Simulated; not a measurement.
## AlCu (Pm-3m): from the cell to its phonons

Wanted: vibrations and spectra of AlCu (Pm-3m); the cell is already relaxed.

Calculated with an electronic-structure code; DFT PBEsol, scalar-relativistic, plane waves, PAW.

## 1. The starting structure

The structure is cubic, space group Pm-3m (No. 221). The conventional cell has a = 2.955 Å, b = 2.955 Å, c = 2.955 Å, α = 90.00°, β = 90.00°, γ = 90.00°. Nearest to Al lie 8 Cu at 2.56 Å. Nearest to Cu lie 8 Al at 2.56 Å. Farther neighbours are not listed.

## 2. Response at finite wavevector

The cell comes from relaxations at this level that are not shown. Stability and thermal properties need the whole zone. Linear response on a 4×4×4 q mesh gives force constants as far as a supercell of that size would.

Input file input.yaml:

```yaml
crystal:
  lattice:
    - [2.9551046821, 0.0, 0.0]
    - [0.0, 2.9551046821, 0.0]
    - [0.0, 0.0, 2.9551046821]
  atoms:
    - { symbol: Al, position: [0.0, 0.0, 0.0] }
    - { symbol: Cu, position: [0.5, 0.5, 0.5] }
kpoints:
  mp_grid: { grid: [12, 12, 12] }
hamiltonian:
  xc: pbesol
scf:
  occupations: { method: methfessel_paxton, width: 0.15 }
output:
  eigenvalues: true
phonons:
  method: dfpt
  qmesh: [4, 4, 4]
  temperatures: { t_max: 1000, t_step: 50 }
  qpath:
    path:
      - [[0.0, 0.0, 0.0], [0.0, 0.5, 0.0], [0.5, 0.5, 0.0], [0.0, 0.0, 0.0], [0.5, 0.5, 0.5], [0.0, 0.5, 0.0]]
      - [[0.5, 0.5, 0.5], [0.5, 0.5, 0.0]]
    npoints: 10
```

Launch:

```
> dft run input.yaml --threads 4 --pin off --max-ram 7168MiB --backend cpu --events-out ev --progress --plain --runs-dir out
```

Numbers of over 12 decimals in the logs are rounded to 6 here.

Log:

```text
Engine: dft, x86_64-unknown-linux-gnu
Pseudopotentials: kind: paw
Pseudopotential: Al, paw, valence charge 3, recommended cutoff 420 eV (normal), Al.paw
Pseudopotential: Cu, paw, valence charge 19, recommended cutoff 420 eV (normal), Cu.paw
Functional definition: PBEsol
  exchange = pbesol_x
  correlation = pbesol_c
Crystal: 2 atoms, lattice volume = 25.806 Å³
Basis set: ecut = 420 eV, 485 PW (Γ), exchange–correlation on 40×40×40 points (8 copies of the dense FFT grid, shifted against one another)
Bands: 15, of which v1, the nominal top of the filled ones, is band 11 counted from 1 (10 counted from 0)
Symmetry: 48 space group operations
k-points: 84 of 1728
Non-local potential: Al, projectors of the file, l = 0: 2, l = 1: 2, l = 2: 1
Non-local potential: Cu, projectors of the file, l = 0: 3, l = 1: 2, l = 2: 3, l = 3: 1
PAW form: soft (Blöchl's): semilocal exchange-correlation on the pseudo side does not see the compensation charge
PAW frozen core: Al, regenerated for the run's functional, and the local potential with it (the file was generated under x = pbe(κ = 0.804, μ = 0.219515), c = pbe(β = 0.066725))
PAW frozen core: Cu, regenerated for the run's functional, and the local potential with it (the file was generated under x = pbe(κ = 0.804, μ = 0.219515), c = pbe(β = 0.066725))
PAW one-centre angular grid: Al, 110 points (default); XC on 64 Gauss nodes
PAW one-centre angular grid: Cu, 590 points (default); XC on 64 Gauss nodes
Initial density: superposition of atomic densities (neutral atoms: chi_scale 0, normalization atom), corrected by the library's trained network
Initial wavefunctions: pseudopotential atomic-orbital guess
Functional: x = pbesol(κ = 0.804, μ = 0.123457), c = pbesol(β = 0.046)
SCF iter   1: F=—  HF=-7113.651350 eV  |F-HF|=—  |Δ(HF+E_count)|=         —  Δρ=1.77e-2  dr2=4.15e-2  ethr=1.77e-3  ⟨swp⟩=4.2  Hψ=5638  notcnv=0
preconditioner: auto → none  [metal: Δε(μ)=0.032 eV  Ē_g=9.944 eV  σ=0.150 eV  W_gap=0.18  n_scr=6 (ndim 8)  ℏωp=27.4 eV  f_vac=0.000  D(μ)=0.53/eV (n_scr^D=0)  sad-step TF]
SCF iter   2: F=—  HF=-7113.643521 eV  |F-HF|=—  |Δ(HF+E_count)|=   7.83e-3  S|Δr|=    0.00e0  Δρ=3.07e-3  dr2=1.27e-3  ethr=1.89e-4  ⟨swp⟩=2.6  Hψ=2526  notcnv=0  defer=1
SCF iter   3: F=—  HF=-7113.643037 eV  |F-HF|=—  |Δ(HF+E_count)|=   4.85e-4  S|Δr|=    0.00e0  Δρ=1.45e-3  dr2=2.73e-4  ethr=5.78e-6  ⟨swp⟩=1.2  Hψ=1270  notcnv=0  defer=1
SCF iter   4: F=—  HF=-7113.642938 eV  |F-HF|=—  |Δ(HF+E_count)|=   9.85e-5  S|Δr|=    0.00e0  Δρ=7.00e-5  dr2=5.72e-7  ethr=1.24e-6  ⟨swp⟩=2.0  Hψ=1819  notcnv=0  defer=2
SCF iter   5: F=—  HF=-7113.642933 eV  |F-HF|=—  |Δ(HF+E_count)|=   5.18e-6  S|Δr|=    0.00e0  Δρ=1.04e-5  dr2=9.71e-9  ethr=2.60e-9  ⟨swp⟩=2.0  Hψ=1798  notcnv=0  defer=2
SCF iter   6: F=—  HF=-7113.642933 eV  |F-HF|=—  |Δ(HF+E_count)|=   1.09e-8  S|Δr|=    0.00e0  Δρ=1.18e-6  dr2=1.44e-10  ethr=4.42e-11  ⟨swp⟩=2.0  Hψ=2185  notcnv=0  defer=2
SCF iter   7: F=-7113.642933 eV  HF=-7113.642933 eV  |F-HF|=0.00e0  |Δ(HF+E_count)|=  1.39e-10  S|Δr|=    0.00e0  Δρ=1.12e-7  dr2=8.16e-13  ethr=1.00e-12  ⟨swp⟩=5.3  Hψ=5189  notcnv=0
SCF 1 converged in 7 iterations: F = -7113.642933 eV  dr2 = 8.16e-13
  greatest PAW one-centre occupation: 1.000 electrons in one spin orbital (limit 2), on the Cu atom at site 1 (counted from 0), in its partial waves of l = 0
Initial density: read from a saved state, or passed on in memory by an earlier SCF of this step, an earlier step, the calling program or the single point that the run made first
iter 1 solved again at ethr=1.10e-9 eV; its pass at ethr=3.10e-3 eV (dr2=2.43e-7 eV) is discarded
SCF iter   1: F=—  HF=-7113.642933 eV  |F-HF|=—  |Δ(HF+E_count)|=         —  Δρ=1.19e-7  dr2=9.76e-13  ethr=1.10e-9  ⟨swp⟩=4.0  Hψ=9950  notcnv=0
preconditioner: auto → none  [metal: Δε(μ)=0.061 eV  Ē_g=10.023 eV  σ=0.150 eV  W_gap=0.33  n_scr=6 (ndim 8)  ℏωp=27.4 eV  f_vac=0.000  D(μ)=0.58/eV (n_scr^D=0)]
SCF iter   2: F=-7113.642933 eV  HF=-7113.642933 eV  |F-HF|=0.00e0  |Δ(HF+E_count)|=   1.17e-7  S|Δr|=    0.00e0  Δρ=6.45e-8  dr2=2.81e-13  ethr=1.00e-12  ⟨swp⟩=5.2  Hψ=4714  notcnv=0
SCF 2 converged in 2 iterations: F = -7113.642933 eV  dr2 = 2.81e-13
phonons: the bands overlap, so this run is a metal and interpolates without the dipole-dipole term. If the crystal is really an insulator or semiconductor, its LO-TO splitting is missing
NSCF: frozen V_eff on 84 k-points
NSCF: frozen V_eff on 196 k-points
DFPT response loops at q = (0, 0, 0) (fractional): preconditioner auto → Kerker (q_TF=auto, 2.657 Å⁻¹) (partly filled bands, converged f_vac=0.000); β = 1.00, the filter's whole step (`scf.mixing.beta` (0.50) is not read by the response loops under this deck's `scf.mixing.preconditioner`; to damp them name `kerker` or `kerker_dos`, under which they read `scf.mixing.beta`, and type it under 1.00, their step now; both keys bind the ground state too); Broyden in place of MSR1
NSCF: frozen V_eff on 1176 k-points
DFPT response loops at q = (0, 0, 0.25) (fractional): mixed as the last ones told, above
NSCF: frozen V_eff on 686 k-points
DFPT response loops at q = (0, 0, -0.5) (fractional): mixed as the last ones told, above
NSCF: frozen V_eff on 2016 k-points
DFPT response loops at q = (0, 0.25, 0.25) (fractional): mixed as the last ones told, above
NSCF: frozen V_eff on 1176 k-points
DFPT response loops at q = (0, 0.25, -0.5) (fractional): mixed as the last ones told, above
NSCF: frozen V_eff on 686 k-points
DFPT response loops at q = (0, -0.5, -0.5) (fractional): mixed as the last ones told, above
NSCF: frozen V_eff on 1872 k-points
DFPT response loops at q = (0.25, 0.25, 0.25) (fractional): mixed as the last ones told, above
NSCF: frozen V_eff on 2016 k-points
DFPT response loops at q = (0.25, 0.25, -0.5) (fractional): mixed as the last ones told, above
NSCF: frozen V_eff on 1176 k-points
DFPT response loops at q = (0.25, -0.5, -0.5) (fractional): mixed as the last ones told, above
NSCF: frozen V_eff on 392 k-points
DFPT response loops at q = (-0.5, -0.5, -0.5) (fractional): mixed as the last ones told, above
SCF converged after 7 iterations
Stability not checked: this state was not tested for a lower state beside it, because cold or Methfessel-Paxton smearing, or corrected tetrahedra, fill the levels in a way that the test cannot read (fill_not_monotonic; see scf.lower_state_search)
Free energy (F): -7113.642933 eV
Harris-Foulkes:  -7113.642933 eV  (|F-HF|=0.00e0)
Internal energy: -7113.642521 eV  (E = F + TS)
E sigma→0 (E₀):  -7113.642830 eV
Entropy (-TS):   -0.000412 eV (-0.206 meV/atom)
Fermi energy:    13.653948 eV
--- Per-component energies (eV) ---
  E_band       = -421.127612
  E_kinetic    = 325.225737
  E_local      = -5147.323707  (includes V_loc(G=0)·N_el)
  E_nonlocal   = 398.365486
  E_hartree    = 2298.857387
  E_xc         = -129.970642
  E_vxc        = -146.608735  (∫ρ·V_xc dr)
  E_paw        = -2078.549947  (= ΣΔE_a)
  E_vpaw       = -448.501483  (= ΣTr[D̂ρ^β])
  E_aug_tail   = 0.000301  (compensation charges beyond the density's cutoff)
  E_ewald      = -2780.472477
  E_core_change = 0.225341  (= ΣΔE_core)
  E_smearing   = -0.000412  (= −TS)
  E_closure    = 0.000000  (closes the sum)
  Σ components = -7113.642933   (vs F -7113.642933, Δ=0.00e0)
--- Band table (eV; the first three rows and the last of 84) ---
  k-point 0: bands = [... 7 lower, 9.6773, 9.6773, 9.6773, 17.5806, 17.5806, 17.5806, 20.0417, 20.0417]
  k-point 1: bands = [... 7 lower, 9.6423, 9.6423, 9.6811, 16.2774, 17.7269, 17.7269, 20.0803, 21.1283]
  k-point 2: bands = [... 7 lower, 9.5498, 9.5498, 9.6916, 14.3158, 18.1542, 18.1542, 20.1941, 22.3161]
  k-point 83: bands = [... 7 lower, 10.1074, 10.1074, 14.2896, 14.2896, 14.2896, 15.7799, 15.9785, 15.9785]
--- Phonons (Γ-DFPT): 2 representative perturbations + reference (Σ response iterations 7) ---
  ASR residual: 9.366e-5 → 0.000e0 eV/Å²; symmetrization residual: 2.670e-6 eV/Å²
  ASR residual per site (eV/Å²): 4.23e-5 9.37e-5
  Γ frequencies (cm⁻¹): 0.00 0.00 0.00 254.01 254.01 254.01
--- Phonons (arbitrary-q DFPT): 10 irreducible q on the 4×4×4 mesh ---
  q = [0.0000, 0.0000, 0.0000] (star 1, of the zone-centre solve; hermiticity 1.19e-6, symmetrization 1.09e-12): -0.00 -0.00 0.00 254.01 254.01 254.01
  q = [0.0000, 0.0000, 0.2500] (star 6, 4 solved perturbations in 1848 linear systems a pass and spin channel, the states on 588 of 1728 k-point pairs; hermiticity 5.85e-7, symmetrization 7.87e-14): 90.63 90.63 115.08 244.09 244.09 291.46
  q = [0.0000, 0.0000, -0.5000] (star 3, 4 solved perturbations in 1078 linear systems a pass and spin channel, the states on 343 of 1728 k-point pairs; hermiticity 7.25e-10, symmetrization 2.31e-10): 129.47 129.47 155.68 230.68 230.68 329.81
  q = [0.0000, 0.2500, 0.2500] (star 12, 4 solved perturbations in 3108 linear systems a pass and spin channel, the states on 1008 of 1728 k-point pairs; hermiticity 7.99e-8, symmetrization 4.07e-13): 29.12 124.65 151.54 241.40 282.67 292.18
  q = [0.0000, 0.2500, -0.5000] (star 12, 6 solved perturbations on 588 of 1728 k-point pairs; hermiticity 8.21e-7, symmetrization 2.29e-9): 98.92 114.41 146.65 235.42 289.17 319.91
  q = [0.0000, -0.5000, -0.5000] (star 3, 4 solved perturbations in 1078 linear systems a pass and spin channel, the states on 343 of 1728 k-point pairs; hermiticity 9.88e-7, symmetrization 1.29e-10): -49.22 -49.22 149.08 236.75 324.88 324.88
  q = [0.2500, 0.2500, 0.2500] (star 8, 2 solved perturbations on 936 of 1728 k-point pairs; hermiticity 1.54e-7, symmetrization 6.20e-13): 81.60 81.60 142.34 277.37 277.37 289.00
  q = [0.2500, 0.2500, -0.5000] (star 12, 4 solved perturbations in 3108 linear systems a pass and spin channel, the states on 1008 of 1728 k-point pairs; hermiticity 6.80e-7, symmetrization 1.74e-8): 88.33 110.14 125.87 257.35 291.00 315.41
  q = [0.2500, -0.5000, -0.5000] (star 6, 4 solved perturbations in 1848 linear systems a pass and spin channel, the states on 588 of 1728 k-point pairs; hermiticity 7.90e-7, symmetrization 4.22e-9): 65.01 65.01 140.66 266.67 305.54 305.54
  q = [-0.5000, -0.5000, -0.5000] (star 1, 2 solved perturbations on 196 of 1728 k-point pairs; hermiticity 2.49e-10, symmetrization 1.24e-10): 121.50 121.50 121.50 284.42 284.42 284.42
  sum rule: each row above includes the acoustic sum rule's correction from the zone centre's row sums; it moved no ω² by more than (0.65 cm⁻¹)²
  mesh force constants: q→R imaginary residual 3.46e-18; ASR residual 9.366e-5 → 0.000e0 eV/Å²; symmetrization residual 3.553e-15 eV/Å²
  interpolated dispersion: 62 rows × 6 modes
  density of states and harmonic sums: on the 24×24×24 q-mesh, interpolated from the force constants of a 4×4×4 supercell (no non-analytic term)
  largest difference from the sums on the solved wave vectors: F 2.48e-2 eV, S 3.24e-5 and C_V 8.33e-6 eV/K
  zero-point energy: 0.071184 eV/cell   skipped modes (ω ≤ 0): 41, of them read as no rigid motion or as one in doubt: 38 (5.165e-2 modes/cell left out, lowest -49.22 cm⁻¹)   left out of the sums: 8.64e-3 of the cell's modes: C_V's classical limit lies that fraction below 3 k_B per atom; for a crystal, a wire or a layer, F and S can be off by more, and a phonons.interpolated_qmesh denser along its periods is the remedy for the sampling
```

The job ended after 4.5 min (4 threads of Intel Xeon 6975P-C (Granite Rapids), shared host; peak memory 1.3 GiB; 12 min of CPU time).

This step gave:

```
volume per atom                                         : 12.90 Å³
gap on the k-mesh                                       : 0 eV
sum-rule residual before enforcement                    : 9.37e-5 eV/Å²
lowest frequency on the path                            : -49.22 cm⁻¹
point group                                             : m-3m
highest frequency on the path or at a solved wavevector : 329.8 cm⁻¹
highest optical mode at the zone centre (no LO-TO term) : 254.0 cm⁻¹
lowest optical zone-centre mode                         : 254.0 cm⁻¹
lowest mode on the q mesh (acoustic modes at Γ apart)   : -49.22 cm⁻¹
```

Frequencies (cm⁻¹) solved at each irreducible wavevector; negative means imaginary. Frequencies by wavevector, by row:

```
q in reciprocal lattice units  star  mode 1  mode 2  mode 3  mode 4  mode 5  mode 6
                        0 0 0     1       0       0       0     254     254     254
                     0 0 0.25     6    90.6    90.6   115.1   244.1   244.1   291.5
                     0 0 -0.5     3   129.5   129.5   155.7   230.7   230.7   329.8
                  0 0.25 0.25    12    29.1   124.7   151.5   241.4   282.7   292.2
                  0 0.25 -0.5    12    98.9   114.4   146.7   235.4   289.2   319.9
                  0 -0.5 -0.5     3   -49.2   -49.2   149.1   236.8   324.9   324.9
               0.25 0.25 0.25     8    81.6    81.6   142.3   277.4   277.4     289
               0.25 0.25 -0.5    12    88.3   110.1   125.9   257.4     291   315.4
               0.25 -0.5 -0.5     6      65      65   140.7   266.7   305.5   305.5
               -0.5 -0.5 -0.5     1   121.5   121.5   121.5   284.4   284.4   284.4
```

Interpolated from a 4×4×4 q mesh. The phonon branches at the labelled points (cm⁻¹):

```
    point  branch 1  branch 2  branch 3  branch 4  branch 5  branch 6
        Γ         0         0         0       254       254       254
  halfway        91        91       115       244       244       292
        X       130       130       156       231       231       330
  halfway        99       114       147       235       289       320
        M       -49       -49       149       237       325       325
  halfway        29       125       152       241       283       292
        Γ         0         0         0       254       254       254
  halfway        82        82       142       277       277       289
        R       122       122       122       284       284       284
  halfway        88       110       126       257       291       315
        X       130       130       156       231       231       330
jump to R       122       122       122       284       284       284
  halfway        65        65       141       267       306       306
        M       -49       -49       149       237       325       325
```

The phonon branches as a text plot (rows in cm⁻¹):

```
    322 |      ***********                          ******    ***
    306 |    **     **    ***            ***      **        **
    290 |   *              ***          *  **********     **
    275 |  *       *          **       ****      **  **    ***
    259 |**       *            ********            **  *
    243 |  ****     ************                     ****     ***
    227 |      *****                                    **
    211 |
    196 |
    180 |
    164 |
    148 |     **** ************      ****               **   ****
    132 |    * *****       ***                      ****** **
    117 |   * *    *      *    *    *    ** ***********   *
    101 |    *      *         *            **    *** *     *
     85 |   *       *    *     **       ***       ***       *
     69 |  *         *                 *                     *
     53 | **         *          ** * **
     38 | *           *    **       *
     22 |*                *  **  * *
      6 |               *      *  *
    -10 |             *         **                            *
    -26 |                *
    -41 |              **                                      **
         Γ      X      M          Γ            R        X|R     M
```

Tetrahedra on a 24×24×24 mesh, mean over bins of 5 cm-1. Interpolated from a 4×4×4 q mesh. Table of phonon density of states by wavenumber; read off at these points:

wavenumber (cm⁻¹), phonon density of states (1/cm⁻¹/cell) and a bar:
```
      -48     0.0002 
      -32     0.0012 #
      -22     0.0009 
       -8     0.0009 #
        2     0.0012 #
       18     0.0026 #
       32     0.0070 ####
       42     0.0103 ######
       58     0.0143 ########
       72     0.0186 ##########
       82     0.0219 ############
       98     0.0216 ############
      108     0.0254 ##############
      122     0.0336 ###################
      132     0.0374 #####################
      138     0.0309 #################
      148     0.0540 ##############################
      162     0.0000 
      178     0.0000 
      188     0.0000 
      202     0.0000 
      212     0.0000 
      228     0.0000 
      242     0.0415 #######################
      252     0.0380 #####################
      268     0.0245 ##############
      282     0.0216 ############
      292     0.0343 ###################
      308     0.0393 ######################
      318     0.0472 ##########################
      332     0.0000
```

[end of part 1 of 2]

[Logs are printed without paths, hosts, clocks, repeated set-up lines and the standing remarks that a program may print on its own settings, such as how far it seeks lower states.]

[Hosts, paths, dates, database ids (printed as entryN), source tags and the programs' standing remarks are cut or masked in the printed files.]
